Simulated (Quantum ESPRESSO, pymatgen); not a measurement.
# YSF: is the PBEsol cell converged?, part 2 of 2

A determination of YSF (Acta Crystallographica B (24,1968-38,1982) 29 1567 1973; from the Crystallography Open Database) has the symmetry P6_3/mmc by its coordinates and, in the standard setting, a = 4.0620 Å, c = 16.6930 Å; the temperature isn't stated. Of 1 other database entry left by a screen for date, conditions and known doubts (one for each paper, copies merged, outliers from papers on other subjects dropped), 1 agrees within 0.3 % on the edges; its volume differs by -0.7 %. The runs start from another database entry of the same phase, one of these (a = 4.0513 Å, c = 16.6700 Å). The calculations give a static lattice, without the thermal and zero-point expansion that the measured cell holds, so a cell somewhat smaller than measured can be the better one. Before PBEsol is judged against this, how far do numerical settings move its result?

Plane-wave DFT relaxations.

So far. Step 3 (PBEsol, k-mesh 4×4×1): PBEsol, k-mesh 4×4×1: volume error -3.1 %, against -3.1 % for PBEsol; the edges move by 0.06 % at most. Step 4 (PBEsol, cutoff 735 eV): PBEsol, cutoff 735 eV: volume error -3.0 %, against -3.1 % for PBEsol; the edges move by 0.06 % at most.

## 5. PBEsol, cutoff 408 eV

Level of this step: DFT, PBEsol, plane waves, GBRV 1.5 ultrasoft potentials, scalar-relativistic, no spin, cell and ions relaxed at zero pressure, no thermal or zero-point expansion (Quantum ESPRESSO).

This run takes the base input with another plane-wave cutoff, for wavefunctions and density alike. Stress converges more slowly with the basis than energy does, so cells feel a low cutoff first.

File pw.in:

```
&control
  calculation = 'vc-relax'
  pseudo_dir = './'
  outdir = './tmp'
  disk_io = 'none'
  tstress = .true.
  tprnfor = .true.
  forc_conv_thr = 3.89e-04
  etot_conv_thr = 1.0e-4
  nstep = 60
/
&system
  ibrav = 0
  nat = 12
  ntyp = 3
  ecutwfc = 30
  ecutrho = 180
  occupations = 'smearing'
  smearing = 'fd'
  degauss = 0.00367
/
&electrons
  conv_thr = 6.0e-08
  mixing_beta = 0.4
  electron_maxstep = 120
/
&ions
/
&cell
  press_conv_thr = 0.15
/
ATOMIC_SPECIES
  Y 88.906 y_pbesol_v1.4.uspp.F.UPF
  S 32.060 s_pbesol_v1.4.uspp.F.UPF
  F 18.998 f_pbesol_v1.4.uspp.F.UPF
CELL_PARAMETERS angstrom
  4.05130000 0.00000000 0.00000000
  -2.02565000 3.50852872 0.00000000
  0.00000000 0.00000000 16.67000000
ATOMIC_POSITIONS crystal
  Y 0.33333333 0.66666667 0.25000000
  Y 0.66666667 0.33333333 0.75000000
  Y 0.00000000 0.00000000 0.00000000
  Y 0.00000000 0.00000000 0.50000000
  S 0.33333333 0.66666667 0.08523000
  S 0.66666667 0.33333333 0.58523000
  S 0.33333333 0.66666667 0.41477000
  S 0.66666667 0.33333333 0.91477000
  F 0.33333333 0.66666667 0.75000000
  F 0.66666667 0.33333333 0.25000000
  F 0.00000000 0.00000000 0.25000000
  F 0.00000000 0.00000000 0.75000000
K_POINTS automatic
  8 8 2 0 0 0
```

Launch:

```console
$ OMP_NUM_THREADS=1 mpirun -n 4 pw.x -nk 4 -in pw.in > pw.x.log
```

The program printed:

```text
[banner, memory and clock lines left out]
Program PWSCF v.7.5 starts

          URL

     Message from routine setup:
     using ibrav=0 with symmetry is DISCOURAGED, use correct ibrav instead

     G-vector sticks info

     bravais-lattice index     =            0
     lattice parameter (alat)  =       7.6558  a.u.
     unit-cell volume          =    1599.0117 (a.u.)^3
     number of atoms/cell      =           12
[...]
Total force =     0.000095     Total SCF correction =     0.000003

     Computing stress (Cartesian axis) and pressure

          total   stress  (Ry/bohr**3)                   (kbar)     P=      -11.84
[...]
0.00000000  -0.00008168  -0.00000000            0.00      -12.02       -0.00
   0.00000000   0.00000000  -0.00007810            0.00        0.00      -11.49

     Message from routine punch:
     Nothing written, as per user request (disk_io='none')

     [... timings left out ...]
[key lines of the parts left out:]
!    total energy              =    -662.66935513 Ry
the Fermi energy is     8.5536 ev
convergence has been achieved in  13 iterations
```

Elapsed: 5.7 min, on 4 MPI ranks of Arm Neoverse V1, shared host; peak memory 0.66 GiB; 23 min of CPU time.

Conventional cell: a = 3.9712 Å (-2.23 %), c = 16.3964 Å (-1.78 %); volume 18.662 Å³ an atom.

The last calculation, on a fresh basis, leaves -1.18 GPa. That residue limits the comparison, and a cutoff test may show a larger error.

PBEsol, cutoff 408 eV: volume error -6.1 %, against -3.1 % for PBEsol; the edges move by 1.36 % at most.

## 6. PBEsol (QE, PseudoDojo)

Quantum ESPRESSO runs PBEsol again with another set of potentials, PseudoDojo 0.4.1 norm-conserving, and a cutoff of 1143 eV that wasn't tested.

Changes to pw.in since step 5:

```diff
@@ -15,4 +15,4 @@
   ntyp = 3
-  ecutwfc = 30
-  ecutrho = 180
+  ecutwfc = 84
+  ecutrho = 336
   occupations = 'smearing'
@@ -32,5 +32,5 @@
 ATOMIC_SPECIES
-  Y 88.906 y_pbesol_v1.4.uspp.F.UPF
-  S 32.060 s_pbesol_v1.4.uspp.F.UPF
-  F 18.998 f_pbesol_v1.4.uspp.F.UPF
+  Y 88.906 Y.upf
+  S 32.060 S.upf
+  F 18.998 F.upf
 CELL_PARAMETERS angstrom
```

The program printed:

```text
[banner, memory and clock lines left out]
Program PWSCF v.7.5 starts

          URL

     Message from routine setup:
     using ibrav=0 with symmetry is DISCOURAGED, use correct ibrav instead

     G-vector sticks info

     bravais-lattice index     =            0
     lattice parameter (alat)  =       7.6558  a.u.
     unit-cell volume          =    1599.0117 (a.u.)^3
     number of atoms/cell      =           12
[...]
Total force =     0.000104     Total SCF correction =     0.000004

     Computing stress (Cartesian axis) and pressure

          total   stress  (Ry/bohr**3)                   (kbar)     P=       -0.03
[...]
-0.00000000  -0.00000037  -0.00000000           -0.00       -0.05       -0.00
  -0.00000000  -0.00000000   0.00000022           -0.00       -0.00        0.03

     Message from routine punch:
     Nothing written, as per user request (disk_io='none')

     [... timings left out ...]
[key lines of the parts left out:]
!    total energy              =    -612.82874004 Ry
the Fermi energy is     8.0567 ev
convergence has been achieved in  13 iterations
```

Wall time 20 min (4 MPI ranks); peak memory 1.5 GiB; 80 min of CPU time.

Conventional cell: a = 4.0072 Å (-1.35 %), c = 16.6424 Å (-0.30 %); volume 19.287 Å³ an atom.

PBEsol (QE, PseudoDojo): volume error -3.0 %, against -3.1 % for PBEsol; the edges move by 0.12 % at most.

## 7. Side by side

```
                    run  Δa (%)  Δc (%)     c/a  ΔV (%)  largest atom shift from the start (Å)  wall time
                 PBEsol   -1.36   -0.43  4.1482    -3.1                                  0.011      7 min
   PBEsol, k-mesh 4×4×1   -1.30   -0.48  4.1437    -3.1                                  0.010    2.1 min
  PBEsol, cutoff 735 eV   -1.33   -0.36  4.1496    -3.0                                  0.011     13 min
  PBEsol, cutoff 408 eV   -2.23   -1.78  4.1288    -6.1                                  0.014    5.7 min
PBEsol (QE, PseudoDojo)   -1.35   -0.30  4.1531    -3.0                                  0.012     20 min
```

The measured c/a is 4.1096. Shifts are changes of fractional coordinates times the final cell. Quantum ESPRESSO times are on 4 MPI ranks of Arm Neoverse V1, shared host.

## 8. Outcome

| Item | Value |
| --- | --- |
| measured volume | 19.878 Å³ an atom |
| PBEsol, base settings | 19.260 Å³ an atom (-3.1 %) |
| range over the runs of the table | -6.1 to -3.0 % |

**Reading.** Among the runs of the table, settings and potentials move the PBEsol volume by 3.0 points at most (PBEsol, cutoff 408 eV) and single edges by 1.35 %, against a volume error of -3.1 % in the base run. A higher cutoff moves no edge by more than 0.07 %; the mesh wasn't tightened in the runs shown. With other potentials the volume differs by +0.1 points (PBEsol (QE, PseudoDojo)); their own cutoffs and meshes weren't tested, so this compares set-ups and not programs. Thermal and zero-point motion add to the measured volume, from a few tenths of a percent in stiff or open networks to a few percent in soft salts, soft metals and crystals of the lightest elements. A static lattice lacks it, so the fair target lies below the measured volume, by an amount that wasn't calculated. The other entries differ from the reference by up to 0.7 % in volume. The series held 6 more runs that this account leaves out, of which 2 used unsound settings on purpose. Their results may lie outside the ranges given here.

[Logs are printed without paths, hosts, clocks, repeated set-up lines and the standing remarks that a program may print on its own settings, such as how far it seeks lower states.]

[Hosts, paths, dates, database ids (printed as entryN), source tags and the programs' standing remarks are cut or masked in the printed files.]

[Quantum ESPRESSO's closing line is left out.]
